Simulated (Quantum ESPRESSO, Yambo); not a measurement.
Two runs on ZnSe (Stilleite).

It takes space group F-43m (No. 216, cubic). Conventional cell: a = 5.668 Å, b = 5.668 Å, c = 5.668 Å, α = 90.00°, β = 90.00°, γ = 90.00°. Nearest to Zn lie 4 Se at 2.45 Å. Nearest to Se lie 4 Zn at 2.45 Å. Farther neighbours and most contacts between anions are not listed.

```
Zn Se
1.0
     0.00000    2.83380    2.83380
     2.83380    0.00000    2.83380
     2.83380    2.83380    0.00000
Zn Se
1 1
Direct
  0.00000 0.00000 0.00000
  0.25000 0.25000 0.25000
```

The cell and positions come from the Crystallography Open Database and are kept as given unless a step says otherwise.

The first (Yambo, G0W0 on PBE, norm-conserving files, 4×4×4 mesh, 137 bands, screening to 142.9 eV, Godby-Needs plasmon pole) moved the gap on the mesh from 1.29 eV to 2.55 eV.

**Question.** What gap does the second give (Yambo, one-shot Hartree-Fock on PBE, norm-conserving files, 4×4×4 mesh, 137 bands, static)?

8.75 eV, that is +6.19 eV from the first. Without screening, exchange opens the gap far too much.

The 4×4×4 mesh is coarse for this cell, which bears on the long-range parts of exchange and screening.

The norm-conserving file of at least one element keeps a d shell over frozen s and p shells of the same row. Exchange with those shells is missing from the self-energy, an error of 0.3 to 0.9 eV in cases checked, whose sign depends on which edge lies on those atoms.

Measured cost of this study's runs, whether or not they are used above (ZnSe, 2 atoms, cutoff 78 Ry), all on 4 MPI ranks of Arm Neoverse V1, shared host:

| program | run | level | k-mesh | bands | screening cutoff | frequencies | wall time |
| --- | --- | --- | --- | --- | --- | --- | --- |
| Quantum ESPRESSO's pw.x | SCF | PBE | 6×6×6 | – | – | – | 7.8 s |
| Quantum ESPRESSO's pw.x | states at fixed density | PBE | 4×4×4 | 310 | – | – | 30 s |

Each time is that of one step. Some steps read the files of earlier runs, which need not all be listed here.

[Paths, hosts, dates, memory and timing lines, banners, echoed tables and standing remarks are left out of the program output.]

[Logs are printed without paths, hosts, clocks, repeated set-up lines and the standing remarks that a program may print on its own settings, such as how far it seeks lower states.]

[Runs of the session that timed out or met a known fault of the program may be left out.]

[Hosts, paths, dates, database ids (printed as entryN), source tags and the programs' standing remarks are cut or masked in the printed files.]

[This study's Quantum ESPRESSO runs used version 7.5.]
